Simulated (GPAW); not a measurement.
## CrTe: which magnetic order is lowest

Wanted: the moments of CrTe and the energy of each order that was tried.

Main program and level: GPAW 26.7.0; LDA with U = 2.1 eV on Cr d; plane waves with GPAW's PAW setups, scalar-relativistic.

The experiments to compare with:

For CrTe, NiAs-type hexagonal (bulk CrTe grown from CrCl3 and Te, 2 K), “Strong intrinsic room-temperature ferromagnetism in freestanding non-van der Waals ultrathin 2D crystals” (2021, pmc:8478980) gives, by vibrating sample magnetometry: moment (saturation moment per Cr, bulk) about 2.3 μB [saturation magnetization of bulk powder-grown sample converted to moment per Cr].

Most raw output is cut from this account.

### 1. Set-up

Symmetry: P6_3/mmc, No. 194, hexagonal system. The conventional cell has a = 3.981 Å, b = 3.981 Å, c = 6.211 Å, α = 90.00°, β = 90.00°, γ = 120.00°. Cr has 6 Te at 2.77 Å and 2 Cr at 3.11 Å nearest. Nearest to Te lie 6 Cr at 2.77 Å. Farther neighbours and most contacts between anions are not listed.

Structure file:

```cif
data_structure
_symmetry_space_group_name_H-M 'P 1'
_symmetry_Int_Tables_number 1
_cell_length_a 3.9810
_cell_length_b 3.9810
_cell_length_c 6.2110
_cell_angle_alpha 90.000
_cell_angle_beta 90.000
_cell_angle_gamma 120.000
_cell_volume 85.25
loop_
_atom_site_label
_atom_site_type_symbol
_atom_site_fract_x
_atom_site_fract_y
_atom_site_fract_z
_atom_site_occupancy
Cr1 Cr 0.00000 0.00000 0.00000 1
Cr2 Cr 0.00000 0.00000 0.50000 1
Te3 Te 0.33333 0.66667 0.25000 1
Te4 Te 0.66667 0.33333 0.75000 1
```

### 2. Run 1 (ferro ++)

Parallel moments need no larger cell; this start tests for a ferromagnetic state only. A Hubbard term is added for the open shell, at a value in common use.

Contents of order1.py:

```python
import json
import numpy as np
from ase import Atoms
from ase.parallel import paropen, parprint
from gpaw import GPAW

atoms = Atoms(['Cr', 'Cr', 'Te', 'Te'],
    cell=[[3.981, 0.0, 0.0],
         [-1.9905, 3.44764713, 0.0],
         [0.0, 0.0, 6.211]],
    scaled_positions=[[0.0, 0.0, 0.0],
         [0.0, 0.0, 0.5],
         [0.33333333, 0.66666667, 0.25],
         [0.66666667, 0.33333333, 0.75]],
    pbc=True,
    magmoms=[3.0, 3.0, 0.0, 0.0])
atoms.calc = GPAW(mode={'name': 'pw', 'ecut': 550},
    xc='LDA',
    kpts={'size': (6, 6, 6), 'gamma': True},
    occupations={'name': 'fermi-dirac', 'width': 0.05},
    convergence={'density': 1e-05, 'energy': 1e-05},
    maxiter=200,
    setups={'Cr': ':d,2.1'},
    symmetry={'tolerance': 1e-4},
    txt='order1.txt')
e = atoms.get_potential_energy(force_consistent=True)
res = {'free_energy': e, 'energy_sigma0': atoms.get_potential_energy(), 'fermi_energy': atoms.calc.get_fermi_level()}
res['moments'] = atoms.get_magnetic_moments().tolist()
res['total'] = atoms.get_magnetic_moment()
parprint('site moments (muB):', np.round(res['moments'], 3))
parprint(f"total moment: {res['total']:.3f} muB")
parprint(f'free energy: {e:.6f} eV')
atoms.calc.write('order1.gpw')
with paropen('results.json', 'w') as f:
    json.dump(res, f)
```

Command:

```sh
> OMP_NUM_THREADS=1 mpirun -n 2 gpaw python order1.py > order1.log
```

It took 61 s on 2 MPI ranks of Arm Neoverse V1, shared host; peak memory 0.46 GiB.

Spin moment in the augmentation sphere by atom:

```tsv
atom	spin moment in the augmentation sphere (μB)
Cr1	3.57
Cr2	3.57
Te3	-0.11
Te4	-0.11
```

This step gave:

```yaml
magnetization: 7.926 μB
final_state: ferromagnetic
```

After 16 cycles the largest moment stands at 3.57 μB.

### 3. Order 2, typed as antiferro +-

Another pattern of signs weighs the neighbour shells otherwise.

order2.py is the script of step 2 with these lines changed:

```diff
@@ -15,3 +15,3 @@
     pbc=True,
-    magmoms=[3.0, 3.0, 0.0, 0.0])
+    magmoms=[3.0, -3.0, 0.0, 0.0])
 atoms.calc = GPAW(mode={'name': 'pw', 'ecut': 550},
@@ -24,3 +24,3 @@
     symmetry={'tolerance': 1e-4},
-    txt='order1.txt')
+    txt='order2.txt')
 e = atoms.get_potential_energy(force_consistent=True)
@@ -32,3 +32,3 @@
 parprint(f'free energy: {e:.6f} eV')
-atoms.calc.write('order1.gpw')
+atoms.calc.write('order2.gpw')
 with paropen('results.json', 'w') as f:
```

Command:

```sh
> OMP_NUM_THREADS=1 mpirun -n 2 gpaw python order2.py > order2.log
```

The job ended after 67 s (2 MPI ranks; peak memory 0.46 GiB).

Spin moment in the augmentation sphere by atom:

```tsv
atom	spin moment in the augmentation sphere (μB)
Cr1	3.46
Cr2	-3.46
Te3	0.00
Te4	0.00
```

Read from the output:

| Quantity | Value |
| --- | --- |
| magnetization | 0 μB |
| final state | antiferromagnetic |

It lies 168 meV a seeded atom over the first start, and its largest moment is 3.46 μB against 3.57 μB.

### 4. Run 3 (antiferro q=(0,0,1/2) +-+-)

An opposed order shows whether the pairs that it reverses prefer unlike signs.

The cell is doubled to 8 atoms to hold this order. Its mesh is chosen so that both cells sample the same points.

Contents of order3.py:

```python
import json
import numpy as np
from ase import Atoms
from ase.parallel import paropen, parprint
from gpaw import GPAW

atoms = Atoms(['Cr', 'Cr', 'Cr', 'Cr', 'Te', 'Te', 'Te', 'Te'],
    cell=[[3.981, 0.0, 0.0],
         [-1.9905, 3.44764713, 0.0],
         [0.0, 0.0, 12.422]],
    scaled_positions=[[0.0, 0.0, 0.0],
         [0.0, 0.0, 0.5],
         [0.0, 0.0, 0.25],
         [0.0, 0.0, 0.75],
         [0.33333333, 0.66666667, 0.125],
         [0.33333333, 0.66666667, 0.625],
         [0.66666667, 0.33333333, 0.375],
         [0.66666667, 0.33333333, 0.875]],
    pbc=True,
    magmoms=[3.0, -3.0, 3.0, -3.0, 0.0, 0.0, 0.0, 0.0])
atoms.calc = GPAW(mode={'name': 'pw', 'ecut': 550},
    xc='LDA',
    kpts={'size': (6, 6, 3), 'gamma': True},
    occupations={'name': 'fermi-dirac', 'width': 0.05},
    convergence={'density': 1e-05, 'energy': 1e-05},
    maxiter=200,
    setups={'Cr': ':d,2.1'},
    symmetry={'tolerance': 1e-4},
    txt='order3.txt')
e = atoms.get_potential_energy(force_consistent=True)
res = {'free_energy': e, 'energy_sigma0': atoms.get_potential_energy(), 'fermi_energy': atoms.calc.get_fermi_level()}
res['moments'] = atoms.get_magnetic_moments().tolist()
res['total'] = atoms.get_magnetic_moment()
parprint('site moments (muB):', np.round(res['moments'], 3))
parprint(f"total moment: {res['total']:.3f} muB")
parprint(f'free energy: {e:.6f} eV')
atoms.calc.write('order3.gpw')
with paropen('results.json', 'w') as f:
    json.dump(res, f)
```

Command:

```sh
> OMP_NUM_THREADS=1 mpirun -n 2 gpaw python order3.py > order3.log
```

The job ended after 2.3 min (2 MPI ranks; peak memory 0.61 GiB; 4.6 min of CPU time).

Spin moment in the augmentation sphere by atom:

```tsv
atom	spin moment in the augmentation sphere (μB)
Cr1	3.51
Cr2	-3.51
Cr3	3.51
Cr4	-3.51
Te5	-0.12
Te6	0.12
Te7	0.00
Te8	0.00
```

Numbers from this step:

| Quantity | Value |
| --- | --- |
| magnetization | 0 μB |
| final state | antiferromagnetic |

It lies 80.7 meV a seeded atom over the first start, and its largest moment is 3.51 μB against 3.57 μB.

### 5. Run 4 (antiferro q=(0,1/2,0) +--+)

This order needs a doubled cell of 8 atoms. Its mesh is chosen so that both cells sample the same points.

Contents of order4.py:

```python
import json
import numpy as np
from ase import Atoms
from ase.parallel import paropen, parprint
from gpaw import GPAW

atoms = Atoms(['Cr', 'Cr', 'Cr', 'Cr', 'Te', 'Te', 'Te', 'Te'],
    cell=[[3.981, 0.0, 0.0],
         [-3.981, 6.89529426, 0.0],
         [0.0, 0.0, 6.211]],
    scaled_positions=[[0.0, 0.0, 0.0],
         [0.0, 0.5, 0.0],
         [0.0, 0.0, 0.5],
         [0.0, 0.5, 0.5],
         [0.33333333, 0.33333333, 0.25],
         [0.33333333, 0.83333333, 0.25],
         [0.66666667, 0.16666667, 0.75],
         [0.66666667, 0.66666667, 0.75]],
    pbc=True,
    magmoms=[3.0, -3.0, -3.0, 3.0, 0.0, 0.0, 0.0, 0.0])
atoms.calc = GPAW(mode={'name': 'pw', 'ecut': 550},
    xc='LDA',
    kpts={'size': (6, 3, 6), 'gamma': True},
    occupations={'name': 'fermi-dirac', 'width': 0.05},
    convergence={'density': 1e-05, 'energy': 1e-05},
    maxiter=200,
    setups={'Cr': ':d,2.1'},
    symmetry={'tolerance': 1e-4},
    txt='order4.txt')
e = atoms.get_potential_energy(force_consistent=True)
res = {'free_energy': e, 'energy_sigma0': atoms.get_potential_energy(), 'fermi_energy': atoms.calc.get_fermi_level()}
res['moments'] = atoms.get_magnetic_moments().tolist()
res['total'] = atoms.get_magnetic_moment()
parprint('site moments (muB):', np.round(res['moments'], 3))
parprint(f"total moment: {res['total']:.3f} muB")
parprint(f'free energy: {e:.6f} eV')
atoms.calc.write('order4.gpw')
with paropen('results.json', 'w') as f:
    json.dump(res, f)
```

Command:

```sh
> OMP_NUM_THREADS=1 mpirun -n 2 gpaw python order4.py > order4.log
```

The job ended after 7.5 min (2 MPI ranks; peak memory 0.86 GiB).

Read from the output:

| Property | Result |
| --- | --- |
| magnetization | 0 μB |
| final state | antiferromagnetic |
| largest moment | 3.499 μB |

It lies 75.5 meV a seeded atom over the first start, and its largest moment is 3.50 μB against 3.57 μB.

### 6. Start 5: no spin polarisation

This run holds no moments, which gives a state to set the others against.

Contents of nospin.py:

```python
import json
import numpy as np
from ase import Atoms
from ase.parallel import paropen, parprint
from gpaw import GPAW

atoms = Atoms(['Cr', 'Cr', 'Te', 'Te'],
    cell=[[3.981, 0.0, 0.0],
         [-1.9905, 3.44764713, 0.0],
         [0.0, 0.0, 6.211]],
    scaled_positions=[[0.0, 0.0, 0.0],
         [0.0, 0.0, 0.5],
         [0.33333333, 0.66666667, 0.25],
         [0.66666667, 0.33333333, 0.75]],
    pbc=True)
atoms.calc = GPAW(mode={'name': 'pw', 'ecut': 550},
    xc='LDA',
    kpts={'size': (6, 6, 6), 'gamma': True},
    occupations={'name': 'fermi-dirac', 'width': 0.05},
    convergence={'density': 1e-05, 'energy': 1e-05},
    maxiter=200,
    setups={'Cr': ':d,2.1'},
    symmetry={'tolerance': 1e-4},
    txt='nospin.txt')
e = atoms.get_potential_energy(force_consistent=True)
res = {'free_energy': e, 'energy_sigma0': atoms.get_potential_energy(), 'fermi_energy': atoms.calc.get_fermi_level()}
parprint(f'free energy: {e:.6f} eV')
atoms.calc.write('nospin.gpw')
with paropen('results.json', 'w') as f:
    json.dump(res, f)
```

Command:

```sh
> OMP_NUM_THREADS=1 mpirun -n 2 gpaw python nospin.py > nospin.log
```

Elapsed: 43 s, on 2 MPI ranks; peak memory 0.4 GiB.

This step gave:

```
final state : non-magnetic (no spin polarisation)
```

It lies 2337 meV a seeded atom over the first start.

### 7. A faulty input

An input with a fault is tried, to see how the program answers.

Contents of run.py:

```python
import json
import numpy as np
from ase import Atoms
from ase.parallel import paropen, parprint
from gpaw import GPAW

atoms = Atoms(['Cr', 'Cr', 'Te', 'Te'],
    cell=[[3.981, 0.0, 0.0],
         [-1.9905, 3.44764713, 0.0],
         [0.0, 0.0, 6.211]],
    scaled_positions=[[0.0, 0.0, 0.0],
         [0.0, 0.0, 0.5],
         [0.33333333, 0.66666667, 0.25],
         [0.66666667, 0.33333333, 0.75]],
    pbc=True,
    magmoms=[3.0, 3.0, 0.0, 0.0])
atoms.set_cell(atoms.cell * 1.8897, scale_atoms=True)
atoms.calc = GPAW(mode={'name': 'pw', 'ecut': 550},
    xc='LDA',
    kpts={'size': (6, 6, 6), 'gamma': True},
    occupations={'name': 'fermi-dirac', 'width': 0.05},
    convergence={'density': 1e-05, 'energy': 1e-05},
    maxiter=100,
    setups={'Cr': ':d,2.1'},
    symmetry={'tolerance': 1e-4},
    txt='run.txt')
e = atoms.get_potential_energy(force_consistent=True)
res = {'free_energy': e, 'energy_sigma0': atoms.get_potential_energy(), 'fermi_energy': atoms.calc.get_fermi_level()}
res['moments'] = atoms.get_magnetic_moments().tolist()
res['total'] = atoms.get_magnetic_moment()
parprint('site moments (muB):', np.round(res['moments'], 3))
parprint(f"total moment: {res['total']:.3f} muB")
parprint(f'free energy: {e:.6f} eV')
atoms.calc.write('run.gpw')
with paropen('results.json', 'w') as f:
    json.dump(res, f)
```

Command:

```sh
> OMP_NUM_THREADS=1 mpirun -n 2 gpaw python run.py > run.log
```

Elapsed: 4 min, on 2 MPI ranks; peak memory 1.3 GiB.

The run was cut off at its time limit.

The fault put into the input: a cell typed in bohr.

The script takes ångström, so this cell is 1.89 times too wide.

### 8. Energies of the orders

These are free energies at a smearing of 0.05 eV, so its entropy term is in the differences. They are divided by the number of seeded atoms, so that cells of unlike size compare. Wavevectors q in the names are fractions of the reciprocal vectors of the first run's cell.

Orders:

```tsv
start	final state	typed order kept	energy over the lowest (meV a seeded atom)	largest site moment (μB)	net moment (μB a primitive cell)	mesh matched	CPU time (s)
ferro ++	ferromagnetic	yes	0	3.57	7.926	yes	121.8
antiferro +-	antiferromagnetic	yes	168.5	3.459	0	yes	133.4
antiferro q=(0,0,1/2) +-+-	antiferromagnetic	yes	80.71	3.507	0	yes	278.4
antiferro q=(0,1/2,0) +--+	antiferromagnetic	yes	75.53	3.499	0	yes	898.8
no spin polarisation	non-magnetic	-	2337	0	0	yes	86.26
```

### 9. Results

```yaml
lowest_state_found: ferromagnetic (typed ferro ++)
largest_site_moment: 3.57 μB
next_state: antiferromagnetic, 75.5 meV a seeded atom higher
run_without_spin_seeds_over_the_lowest: 2337 meV a seeded atom
```

What this shows: The lowest state found is ferromagnetic, reached from the start ferro ++, with moments up to 3.57 μB. The next state costs 76 meV a seeded atom. Under a U a spinless open shell is left with part-filled orbitals, which the U penalises, so its energy is no clean measure of what the moments gain. This is the lowest of 5 finished starts, no proof of the ground state. A measured saturation moment is set beside the cell's net spin moment, without the orbital part, divided by the number of magnetic atoms.

Calculation against experiment:

| quantity | measured | LDA with U = 2.1 eV on Cr d |
| --- | --- | --- |
| moment (Cr) (μB) | 2.3 | 3.96 (+72.3 %) |

Measured values from pmc:8478980 (2021).

How well it matches: The moment is off by +72.3 %. No cell relaxation is part of this session.

[Logs and program files are shortened in this print: banners, set-up blocks, solver, clock and traceback lines can be left out without a mark of their own.]

[Logs are printed without paths, hosts, clocks, repeated set-up lines and the standing remarks that a program may print on its own settings, such as how far it seeks lower states.]

[Hosts, paths, dates, database ids (printed as entryN), source tags and the programs' standing remarks are cut or masked in the printed files.]

[Where a cell is said to come from a database of computed structures, the database is the Materials Project.]
